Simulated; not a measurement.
**Na2S: valence-band photoemission**

Wanted: projected DOS of Na2S, weighted into photoemission and X-ray emission spectra, at several levels of theory.

Main program and level: unnamed code; DFT, PBE, plane-wave PAW, default files, scalar-relativistic, in the first sound run; inputs show where later runs differ.

Most raw output is cut from this account.

The database entry behind the starting cell differs from later determinations by our own check (about 0.15 % long), so it need not match the best structure at ambient conditions.

## 1. The starting structure

Symmetry: Fm-3m, No. 225, cubic system. Conventional cell: a = 6.547 Å, b = 6.547 Å, c = 6.547 Å, α = 90.00°, β = 90.00°, γ = 90.00°. Nearest to S lie 8 Na at 2.83 Å. Nearest to Na lie 4 S at 2.83 Å. Farther neighbours and most contacts between anions are not listed.

## 2. Self-consistent run, DOS and bands

First the ground state, then the DOS by atom and shell, which the cross sections turn into spectra. The DOS is taken on a denser mesh than the density.

File input.yaml:

```yaml
crystal:
  lattice:
    - [0.0, 3.2735, 3.2735]
    - [3.2735, 0.0, 3.2735]
    - [3.2735, 3.2735, 0.0]
  atoms:
    - { symbol: S, position: [0.0, 0.0, 0.0] }
    - { symbol: Na, position: [0.75, 0.75, 0.75] }
    - { symbol: Na, position: [0.25, 0.25, 0.25] }
kpoints:
  mp_grid: { grid: [8, 8, 8] }
  band_path:
    path:
      - [[0.0, 0.0, 0.0], [0.5, 0.0, 0.5], [0.625, 0.25, 0.625]]
      - [[0.375, 0.375, 0.75], [0.0, 0.0, 0.0], [0.5, 0.5, 0.5], [0.5, 0.25, 0.75], [0.5, 0.0, 0.5]]
    npoints: 15
scf:
  occupations: { method: fermi_dirac, width: 0.02 }
  n_extra_bands: 10
hamiltonian:
  xc: pbe
  pseudopotentials: { kind: paw }
output:
  forces: true
  stress: true
  dos:
    projected: true
    de: 0.05
    e_range: [-28, 12]
    nscf_kmesh: { grid: [12, 12, 12] }
  fatbands: true
```

On the command line:

```console
dft run input.yaml --threads 2 --pin off --max-ram 4096MiB --backend cpu --events-out ev --progress --plain --runs-dir out
```

It took 4.5 s on 2 threads of Arm Neoverse V2, shared host; peak memory 0.32 GiB.

This step gave:

```
free energy                                    : -3878.1424 eV
Fermi energy                                   : 3.284 eV
symmetry operations                            : 48
pressure                                       : 0.2768 GPa
gap on the k-mesh                              : 2.479 eV
zero of energy                                 : valence-band maximum
share of occupied states in no projected shell : 0.0043 of the occupied states in the window
gap on the path                                : 2.479 eV
least direct gap on the path                   : 2.479 eV
valence top on path                            : 0 eV
```

The electronic bands at the labelled points (eV, zero at the valence-band maximum; v1 is the highest filled band, c1 the lowest empty one):

```tsv
point	v4	v3	v2	v1	c1	c2
Γ	-10.13	0.00	0.00	0.00	2.48	7.71
0.47 of the way	-9.99	-0.90	-0.22	-0.22	3.97	6.79
X	-9.82	-1.46	-0.46	-0.46	3.84	5.99
0.47 of the way	-9.82	-1.41	-0.59	-0.43	4.03	6.14
U	-9.82	-1.22	-0.92	-0.35	4.54	6.40
jump to K	-9.82	-1.22	-0.92	-0.35	4.54	6.40
0.47 of the way	-9.96	-1.14	-0.43	-0.07	4.54	6.64
Γ	-10.13	0.00	0.00	0.00	2.48	7.71
0.47 of the way	-10.03	-0.92	-0.06	-0.06	3.71	7.09
L	-9.89	-1.64	-0.13	-0.13	4.78	6.44
0.53 of the way	-9.85	-1.38	-0.66	-0.29	5.30	5.80
W	-9.82	-1.01	-1.01	-0.58	4.81	7.20
0.47 of the way	-9.82	-1.32	-0.66	-0.53	4.29	6.39
X	-9.82	-1.46	-0.46	-0.46	3.84	5.99
```

Of the projections kept (S s, S p, Na s, not projected), the largest for each band there; the rest of the weight can lie on other orbitals:

```tsv
point	v4	v3	v2	v1	c1	c2
Γ	S s 0.71	S p 0.99	S p 0.99	S p 0.99	Na s 0.71	not projected 1.00
X	S s 0.99	S p 0.74	S p 0.97	S p 0.97	not projected 1.00	Na s 0.93
U	S s 0.98	S p 0.79	S p 0.87	S p 0.98	not projected 0.99	Na s 0.80
K	S s 0.98	S p 0.79	S p 0.87	S p 0.98	not projected 0.99	Na s 0.80
Γ	S s 0.71	S p 0.99	S p 0.99	S p 0.99	Na s 0.71	not projected 1.00
L	S s 0.87	S p 0.71	S p 0.98	S p 0.98	Na s 0.85	Na s 0.57
```

The DOS has structure finer than the step of the table below, so its rows give means over 2 eV, whole bins alone (the curve runs from -23.8 to 11.9 eV). Peaks (eV: height): total -22.3: 92.6, -9.9: 12.8; S 3p -1.3: 4.62, -0.2: 7.13; S 3s -9.9: 11.9; Na 3s -9.9: 0.827, -1.3: 1.24, 6.3: 2.01, 7.2: 1.85; Na 3p* 7.3: 2.71, 7.8: 2.66, 9.5: 2.41, 10.8: 2.23.

* holds the states left over by the projection beside any projected weight of its own. The DOS by E, zero at the valence-band maximum; means over each step; values in states/eV/cell:

```tsv
E (eV)	total	S 3p	S 3s	Na 3s	Na 3p*	Na 2p
-22	6.00	0.00559	0.00128	0.00411	0	5.99
-20	0	0	0	0	0	0
-18	0	0	0	0	0	0
-16	0	0	0	0	0	0
-14	0	0	0	0	0	0
-12	0	0	0	0	0	0
-10	1.00	1.1e-4	0.889	0.106	0.00478	0
-8	0	0	0	0	0	0
-6	0	0	0	0	0	0
-4	0	0	0	0	0	0
-2	0.897	0.686	0.0102	0.194	0.00766	0
0	2.10	1.99	0.00561	0.0700	0.0399	0
2	0.0104	9.1e-4	0.00259	0.00683	9.7e-5	0
4	0.756	0.0860	0.0578	0.307	0.305	0
6	1.24	0.0792	0.0234	0.671	0.464	0
8	2.20	0.100	0.00533	0.464	1.63	0
10	1.60	0.0130	9.9e-4	0.0247	1.56	0
```

Sums over each group's atoms; a table of it gives point samples, which can step over narrow peaks. DOS of the group against E, zero at the valence-band maximum; values in states/eV:

```tsv
E (eV)	S1: S 3p	S1: S 3s	Na2: Na 3s	Na2: Na 2p
-23	0	0	0	0
-22	0.00146	2.4e-5	6.8e-4	0
-21	0	0	0	0
-20	0	0	0	0
-19	0	0	0	0
-18	0	0	0	0
-17	0	0	0	0
-16	0	0	0	0
-15	0	0	0	0
-14	0	0	0	0
-13	0	0	0	0
-12	0	0	0	0
-11	0	0	0	0
-10	5.6e-4	4.48	0.535	0
-9	0	0	0	0
-8	0	0	0	0
-7	0	0	0	0
-6	0	0	0	0
-5	0	0	0	0
-4	0	0	0	0
-3	0	0	0	0
-2	0	0	0	0
-1	1.45	0.0282	0.286	0
0	2.55	7.1e-4	0.00584	0
1	0	0	0	0
2	0	0	0	0
3	0.00948	0.0186	0.0508	0
4	0.0765	0.0575	0.238	0
5	0.143	0.0753	0.650	0
6	0.0972	0.0316	0.733	0
7	0.112	0.0138	0.985	0
8	0.0822	0.00382	0.227	0
9	0.0142	4.3e-4	0.0198	0
10	0.00587	5.5e-4	0.0105	0
11	0.00955	0.00241	0.0282	0
```

Simulated valence spectra by photon energy, shown to 13 eV, since a deeper line would dwarf them at some energies; the 100 % can be that line's tail at the edge; this run's widths, added to any smearing of the DOS itself: Gaussian 0.35 eV, Lorentzian 0.05 eV plus 0.05 an eV of depth. Intensity against binding energy, zero at the valence-band maximum; values in % of the maximum within 13 eV:

```tsv
binding energy (eV)	21.2 eV	60 eV	900 eV	1486.7 eV	8047.8 eV
-1.0	0.550	1.13	0.777	0.629	0.196
-0.5	1.60	2.20	1.84	1.48	0.390
0.0	48.1	48.3	48.1	38.3	8.20
0.5	76.4	76.8	77.1	61.7	13.9
1.0	34.7	36.2	37.2	30.7	8.74
1.5	28.2	29.6	30.5	25.2	7.24
2.0	1.80	2.61	2.24	1.85	0.600
2.5	0.563	1.39	0.946	0.795	0.319
3.0	0.299	1.17	0.700	0.600	0.283
3.5	0.189	1.12	0.622	0.544	0.290
4.0	0.131	1.12	0.607	0.543	0.318
4.5	0.0968	1.15	0.628	0.575	0.363
5.0	0.0744	1.21	0.676	0.634	0.428
5.5	0.0591	1.29	0.754	0.725	0.519
6.0	0.0481	1.39	0.868	0.859	0.650
6.5	0.0399	1.52	1.04	1.06	0.844
7.0	0.0336	1.70	1.30	1.37	1.15
7.5	0.0288	1.96	1.74	1.90	1.66
8.0	0.0249	2.40	2.56	2.88	2.64
8.5	0.0217	3.28	4.40	5.11	4.86
9.0	-	5.83	10.1	12.1	11.8
9.5	-	18.7	40.0	48.5	48.4
10.0	-	34.2	75.6	92.0	91.9
10.5	-	10.8	20.8	25.0	24.7
11.0	-	5.03	6.91	8.05	7.69
11.5	-	3.85	3.68	4.08	3.67
12.0	-	3.57	2.52	2.62	2.16
12.5	-	3.62	2.01	1.95	1.44
```

Maxima picked by a test of local sharpness, so broad peaks and shoulders can be missing; peaks within 0.45 eV of a curve's cut are left out. Valence peaks, by row:

```tsv
photon energy (eV)	binding energy (eV)	height (% of the maximum within 13 eV)	main shell	its share (%)
21.2	1.276	46.25	S 3p	97.55
21.2	0.2759	100	S 3p	99.79
60	22.23	829	Na 2p	99.98
60	9.876	36.91	S 3s	93.08
60	1.276	48.13	S 3p	92.78
60	0.2759	100	S 3p	98.77
900	22.23	234.4	Na 2p	99.9
900	9.876	82.17	S 3s	98.2
900	1.276	49.93	S 3p	89.7
900	0.2759	100	S 3p	99.05
1487	22.23	153.4	Na 2p	99.84
1487	9.876	100	S 3s	98.64
1487	1.276	41.36	S 3p	86.1
1487	0.2759	79.74	S 3p	98.77
8048	22.23	20.11	Na 2p	99.14
8048	9.876	100	S 3s	99.27
8048	1.276	12.04	S 3p	61.83
8048	0.2759	17.2	S 3p	95.71
```

The intensity has structure finer than the step of the table below, so its rows give means over 1 eV, whole bins alone (the curve runs from -23.8 to 1.45 eV). Peaks (eV: height): S K-beta -0.5: 99.9; S L2,3 -9.9: 99.6.

Shapes are the site's partial DOS without matrix elements, which overweights lines from ligand s bands. Intensity against emission energy less the core level's binding energy, zero at the valence-band maximum; means over each step; values in % of the unpolarised maximum:

```tsv
emission energy less the core level's binding energy (eV)	S K-beta	S L2,3
-23	0.138	0.129
-22	0.176	0.168
-21	0.110	0.132
-20	0.0780	0.136
-19	0.0727	0.161
-18	0.0754	0.201
-17	0.0819	0.261
-16	0.0912	0.353
-15	0.103	0.508
-14	0.118	0.794
-13	0.138	1.42
-12	0.163	3.36
-11	0.197	18.1
-10	0.243	82.4
-9	0.303	29.4
-8	0.391	4.36
-7	0.527	1.66
-6	0.750	0.889
-5	1.16	0.557
-4	2.05	0.385
-3	4.91	0.293
-2	23.7	0.670
-1	76.2	1.90
0	73.0	0.497
```

Sums over each group's atoms; left-over states aren't shared out by site. Site centres, by row:

```tsv
group	element	shell	occupied states	centre of occupied part (eV)	centre up to the window's top (eV)
S1	S	3s	1.811	-9.755	-8.409
S1	S	3p	5.357	-0.6623	0.002415
Na2	Na	3s	0.7485	-3.875	4.243
Na2	Na	2p	11.98	-22.23	-22.23
```

Window up to 11.9 eV. Shell moments, by row:

```tsv
element	shell	occupied states an atom	centre of occupied part (eV)	rms width of occupied part (eV)	centre up to the window's top (eV)	rms width up to the window's top (eV)
S	3s	1.811	-9.755	1.251	-8.409	4.424
S	3p	5.357	-0.6623	1.086	0.002415	2.35
Na	3s	0.3743	-3.875	4.415	4.243	4.689
Na	2p	5.989	-22.23	0.03497	-22.23	0.03497
Na	3p*	0.05235	-1.377	2.721	8.783	2.319
```

Recipe: projected DOS times atomic cross section and asymmetry factor (unpolarised light, 60° from the beam), occupied states only, Fermi edge at 300 K, a Lorentzian width of 0.05 eV growing by 0.05 eV per eV of binding energy, and a resolution of 0.35 eV. Curves are cut 10 eV under the photon energy, above any shell that the free atom's threshold puts out of reach, or at the lower edge of the window: 8.8 eV at 21.2 eV, 23.8 eV at 60 eV, 23.8 eV at 900 eV, 23.8 eV at 1486.7 eV and 23.8 eV at 8047.8 eV. A star in tables and legends marks shells that hold the states left over by the projection (0.4 % of the filled ones), a stand-in for orbitals that the files don't project on. Matrix elements of the solid and inelastic losses aren't modelled, nor non-dipole terms, which matter above 3 keV.

Share of each shell in the spectrum's area (%), by photon energy:

```tsv
shell	21.2 eV	60 eV	900 eV	1486.7 eV	8047.8 eV
S 3s	0.0	2.2	14.0	22.6	65.8
S 3p	99.0	5.9	15.8	16.6	10.0
Na 3s	0.9	0.1	0.6	0.8	1.6
Na 2p	0.0	91.8	69.6	60.0	22.6
```

Cross sections used, in Mb an electron:

```tsv
shell	21.2 eV	60 eV	900 eV	1486.7 eV	8047.8 eV
S 3s	-	0.19	0.0028	9.8e-4	1.5e-5
S 3p	1.1	0.18	0.0011	2.5e-4	8.4e-7
Na 3s	0.098	0.028	2.8e-4	8.5e-5	8.8e-7
Na 2p	-	1.3	0.0023	4.4e-4	9.0e-7
```

At this level the gap is 2.48 eV on the path.

## 3. With r²SCAN

This step: DFT, r2SCAN, plane-wave PAW, default files, scalar-relativistic.

The run is repeated with r²SCAN on the same cell, to see how much the levels hang on the functional.

input.yaml: that of step 2 with these lines changed.

```diff
@@ -20,3 +20,3 @@
 hamiltonian:
-  xc: pbe
+  xc: r2scan
   pseudopotentials: { kind: paw }
```

The job ended after 9.2 s (2 threads; peak memory 0.53 GiB; 18 s of CPU time).

This step gave:

```yaml
free_energy: -3886.8637 eV
fermi_energy: 3.257 eV
pressure: -0.4860 GPa
gap_on_the_k_mesh: 3.030 eV
share_of_occupied_states_in_no_projected_shell: 0.0045 of the occupied states in the window
gap_on_the_path: 3.030 eV
least_direct_gap_on_the_path: 3.030 eV
```

Electronic bands along the path, in eV, zero at the valence-band maximum; v1 is the highest filled band, c1 the lowest empty one:

```tsv
point	v4	v3	v2	v1	c1
Γ	-10.57	0.00	0.00	0.00	3.03
0.47 of the way	-10.43	-0.86	-0.22	-0.22	4.46
X	-10.24	-1.43	-0.46	-0.46	4.19
0.47 of the way	-10.24	-1.38	-0.59	-0.43	4.38
U	-10.25	-1.20	-0.91	-0.35	4.91
jump to K	-10.25	-1.20	-0.91	-0.35	4.91
0.47 of the way	-10.38	-1.11	-0.42	-0.07	5.08
Γ	-10.57	0.00	0.00	0.00	3.03
0.47 of the way	-10.46	-0.89	-0.06	-0.06	4.26
L	-10.32	-1.62	-0.13	-0.13	5.46
0.53 of the way	-10.28	-1.36	-0.65	-0.29	5.68
W	-10.24	-0.99	-0.99	-0.58	5.16
0.47 of the way	-10.24	-1.29	-0.65	-0.53	4.65
X	-10.24	-1.43	-0.46	-0.46	4.19
```

Of the projections kept (S s, S p, Na s, not projected), the largest for each band there; the rest of the weight can lie on other orbitals:

```tsv
point	v4	v3	v2	v1	c1
Γ	S s 0.71	S p 0.99	S p 0.99	S p 0.99	Na s 0.70
X	S s 0.99	S p 0.76	S p 0.97	S p 0.97	not projected 1.00
U	S s 0.98	S p 0.81	S p 0.88	S p 0.98	not projected 0.97
K	S s 0.98	S p 0.81	S p 0.88	S p 0.98	not projected 0.97
Γ	S s 0.71	S p 0.99	S p 0.99	S p 0.99	Na s 0.70
L	S s 0.87	S p 0.72	S p 0.98	S p 0.98	Na s 0.85
```

Side by side:

```tsv
quantity	this run	base run	difference
gap on the path (eV)	3.0301	2.4786	0.551
least direct gap on the path (eV)	3.0301	2.4786	0.551
gap on the k-mesh (eV)	3.0301	2.4786	0.551
```

One result that differs is the gap on the path, 3.03 eV against 2.48 eV.

At this level the gap is 3.03 eV on the path.

## 4. A hybrid functional

This step: DFT, PBE0, plane-wave PAW, default files, scalar-relativistic.

Exact exchange corrects much of the semilocal gap error, at a far higher cost.

input.yaml, the sections that differ from step 3:

```yaml
kpoints:
  mp_grid: { grid: [6, 6, 6] }
hamiltonian:
  xc: pbe0
  pseudopotentials: { kind: paw }
output:
  forces: true
  dos:
    projected: true
    de: 0.05
    e_range: [-28, 12]
    method: { smearing: { sigma: 0.15, scheme: gaussian } }
# crystal, scf: as in step 3
```

It took 11 s on 2 threads; peak memory 1.6 GiB.

Numbers from this step:

* free energy: -3879.6220 eV
* Fermi energy: 3.001 eV
* gap on the k-mesh: 4.134 eV
* share of occupied states in no projected shell: 0.0044 of the occupied states in the window

Simulated valence spectra by photon energy, shown to 13 eV, since a deeper line would dwarf them at some energies; the 100 % can be that line's tail at the edge; this run's widths, added to any smearing of the DOS itself: Gaussian 0.45 eV, Lorentzian 0.05 eV. The intensity by binding energy, zero at the valence-band maximum; values in % of the maximum within 13 eV:

```tsv
binding energy (eV)	21.2 eV	40.8 eV	100 eV	1486.7 eV	9251.7 eV
-1.0	0.471	0.191	0.494	0.145	0.0239
-0.5	2.57	0.978	2.59	0.757	0.102
0.0	52.5	19.6	52.4	15.2	1.92
0.5	92.0	35.3	92.1	27.2	3.81
1.0	42.2	18.2	42.8	13.5	2.71
1.5	44.9	20.8	45.8	15.0	3.38
2.0	5.33	2.49	5.45	1.77	0.383
2.5	0.467	0.217	0.503	0.158	0.0367
3.0	0.225	0.110	0.260	0.0810	0.0215
3.5	0.140	0.0749	0.176	0.0550	0.0173
4.0	0.0966	0.0580	0.135	0.0428	0.0160
4.5	0.0711	0.0492	0.112	0.0365	0.0162
5.0	0.0547	0.0448	0.0982	0.0336	0.0174
5.5	0.0434	0.0432	0.0905	0.0329	0.0195
6.0	0.0354	0.0439	0.0868	0.0341	0.0226
6.5	0.0294	0.0468	0.0862	0.0373	0.0272
7.0	0.0248	0.0523	0.0887	0.0429	0.0339
7.5	0.0212	0.0615	0.0946	0.0521	0.0438
8.0	0.0184	0.0768	0.106	0.0673	0.0595
8.5	0.0161	0.103	0.125	0.0936	0.0862
9.0	0.0142	0.154	0.162	0.144	0.137
9.5	0.0126	0.273	0.247	0.263	0.256
10.0	-	0.724	0.566	0.714	0.708
10.5	-	17.4	12.3	17.4	17.5
11.0	-	97.5	68.4	97.4	97.4
11.5	-	10.6	7.43	10.5	10.4
12.0	-	0.607	0.498	0.591	0.584
12.5	-	0.254	0.256	0.238	0.231
```

Spectra as before, but with a recipe of its own (widths, and in some runs the light), which changes peak heights and what is resolved: Gaussian 0.45 eV, Lorentzian 0.05 eV plus 0 times the binding energy, linear light, analyser at 0°, Fermi edge at 300 K; some photon energies differ too.

Side by side:

```tsv
quantity	this run	base run	difference
gap on the k-mesh (eV)	4.1336	2.4786	1.65
```

One result that differs is the gap on the k-mesh, 4.13 eV against 2.48 eV.

## 5. Another set of PAW files

This step: DFT, PBE, plane-wave PAW, JTH files, scalar-relativistic.

Other PAW files test how much hangs on the potentials.

input.yaml, the sections that differ from step 4:

```yaml
kpoints:
  mp_grid: { grid: [8, 8, 8] }
  band_path:
    path:
      - [[0.0, 0.0, 0.0], [0.5, 0.0, 0.5], [0.625, 0.25, 0.625]]
      - [[0.375, 0.375, 0.75], [0.0, 0.0, 0.0], [0.5, 0.5, 0.5], [0.5, 0.25, 0.75], [0.5, 0.0, 0.5]]
    npoints: 15
hamiltonian:
  xc: pbe
  pseudopotentials: { kind: paw, source: jth }
output:
  forces: true
  stress: true
  dos:
    projected: true
    de: 0.05
    e_range: [-28, 12]
    nscf_kmesh: { grid: [12, 12, 12] }
  fatbands: true
# crystal, scf: as in step 4
```

The job ended after 25 s (2 threads; peak memory 0.75 GiB).

This step gave:

```yaml
free_energy: -3878.0205 eV
fermi_energy: 3.347 eV
pressure: 0.4944 GPa
gap_on_the_k_mesh: 2.458 eV
share_of_occupied_states_in_no_projected_shell: 0.0018 of the occupied states in the window
gap_on_the_path: 2.458 eV
least_direct_gap_on_the_path: 2.458 eV
```

The electronic bands at the labelled points (eV, zero at the valence-band maximum; v1 is the highest filled band, c1 the lowest empty one):

```tsv
point	v4	v3	v2	v1	c1	c2
Γ	-10.14	0.00	0.00	0.00	2.46	7.70
0.47 of the way	-10.01	-0.91	-0.22	-0.22	3.95	6.79
X	-9.83	-1.47	-0.47	-0.47	3.84	6.00
0.47 of the way	-9.83	-1.42	-0.60	-0.44	4.02	6.15
U	-9.83	-1.23	-0.94	-0.36	4.54	6.41
jump to K	-9.83	-1.23	-0.94	-0.36	4.54	6.41
0.47 of the way	-9.96	-1.15	-0.44	-0.07	4.52	6.64
Γ	-10.14	0.00	0.00	0.00	2.46	7.70
0.47 of the way	-10.04	-0.93	-0.06	-0.06	3.70	7.08
L	-9.90	-1.65	-0.14	-0.14	4.76	6.44
0.53 of the way	-9.86	-1.39	-0.67	-0.30	5.31	5.79
W	-9.83	-1.02	-1.02	-0.59	4.82	7.21
0.47 of the way	-9.83	-1.33	-0.67	-0.54	4.29	6.40
X	-9.83	-1.47	-0.47	-0.47	3.84	6.00
```

Of the projections kept (S s, S p, Na s, Na p, not projected), the largest for each band there; the rest of the weight can lie on other orbitals:

```tsv
point	v4	v3	v2	v1	c1	c2
Γ	S s 0.73	S p 0.98	S p 0.98	S p 0.98	Na s 0.72	not projected 0.52
X	S s 0.82	S p 0.74	S p 0.91	S p 0.91	Na p 0.71	Na s 0.93
U	S s 0.80	S p 0.74	S p 0.72	S p 0.94	Na p 0.70	Na s 0.59
K	S s 0.80	S p 0.74	S p 0.72	S p 0.94	Na p 0.70	Na s 0.59
Γ	S s 0.73	S p 0.98	S p 0.98	S p 0.98	Na s 0.72	not projected 0.52
L	S s 0.76	S p 0.54	S p 0.98	S p 0.98	Na s 0.39	Na p 0.52
```

Side by side:

```tsv
quantity	this run	base run	difference
gap on the path (eV)	2.458	2.4786	-0.0206
least direct gap on the path (eV)	2.458	2.4786	-0.0206
gap on the k-mesh (eV)	2.4580	2.4786	-0.0206
```

The gap on the path, least direct gap on the path and gap on the k-mesh move by 0.02 eV at most against the base run, so this change doesn't matter for them.

The path shows a direct gap of 2.46 eV (valence top at Γ, conduction bottom at Γ).

(Continued in part 2 of 2.)

[Logs are printed without paths, hosts, clocks, repeated set-up lines and the standing remarks that a program may print on its own settings, such as how far it seeks lower states.]

[Hosts, paths, dates, database ids (printed as entryN), source tags and the programs' standing remarks are cut or masked in the printed files.]

[Maps of the electrostatic potential energy from the program leave out the sawtooth potential of an applied field or a dipole correction, so their vacuum need not be flat; work functions include it.]

[Peak lists hold at most the 14 tallest peaks of each spectrum; further lines can be left out.]
